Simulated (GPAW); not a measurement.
# MgO (Fm-3m): how ε∞ follows the gap

The empty bands of MgO (Fm-3m) are shifted up rigidly by Δ, and ε∞ is computed for each shift.

Cell: a, b, c = 2.982, 2.982, 2.982 Å (primitive vectors), 2 atoms.

Method: GPAW 26.7.0, PBE, RPA, k-mesh 17×17×17, local fields up to 70 eV, Lorentzian half width 0.12 eV.

Launch of the response step: `OMP_NUM_THREADS=1 python df.py`. The series took 3.8 min in all, its band step included, on 1 thread of Arm Neoverse N1 (shared host).

```
Δ (eV)     ε∞
  0.00  3.025
  0.25  2.981
  0.50  2.939
  0.75  2.899
  1.00  2.861
  1.50  2.790
  2.00      ?
  3.00  2.610
```

With one effective transition at E₀ and fixed dipole strength, ε∞ − 1 = A/(E₀ + Δ), so 1/(ε∞ − 1) is linear in Δ.

Working, on the rows shown:

| x = Δ (eV) | y = 1/(ε∞ − 1) |
| --- | --- |
| 0 | 0.493827 |
| 0.25 | 0.504796 |
| 0.5 | 0.51573 |
| 0.75 | 0.526593 |
| 1 | 0.537346 |
| 1.5 | 0.558659 |
| 3 | 0.621118 |

Means: x̄ = 1, ȳ = 0.53687. Σ(x − x̄)(y − ȳ) = 0.2596, Σ(x − x̄)² = 6.125. Slope = 0.2596 / 6.125 = 0.04239; intercept = ȳ − slope · x̄ = 0.49448. Turned back into ε∞, the line misses the rows shown by at most 0.0027.

Task: Predict the last column of the withheld row from the fit.

Result: At x = 2 the line gives y = 0.57926, that is 2.726. The run gave 2.725, so the interpolation is off by 0.0014, 0.3 % of the range in the table.

Refitted with all rows, the slope is 0.04245 and the intercept 0.49447. These give E₀ = intercept/slope = 11.6 eV, far above the least direct gap of 4.72 eV: most of the screening comes from transitions well over the edge. Over the first step ε∞ falls by 6 % per eV. The cell comes from an older database entry, whose edges can be off by a per cent or so. Excitons are left out; PBE gaps are as a rule too small. The values come from a sum over the points of one k-mesh and carry its error, which grows as the direct gap shrinks. This version of GPAW has incomplete matrix elements in the optical limit, which can lower ε − 1 by up to a tenth where first-row anions or d states rule. The local-field cutoff holds few shells of reciprocal vectors for this small cell, so ε∞ can read a few per cent high.

[Logs are printed without paths, hosts, clocks, repeated set-up lines and the standing remarks that a program may print on its own settings, such as how far it seeks lower states.]
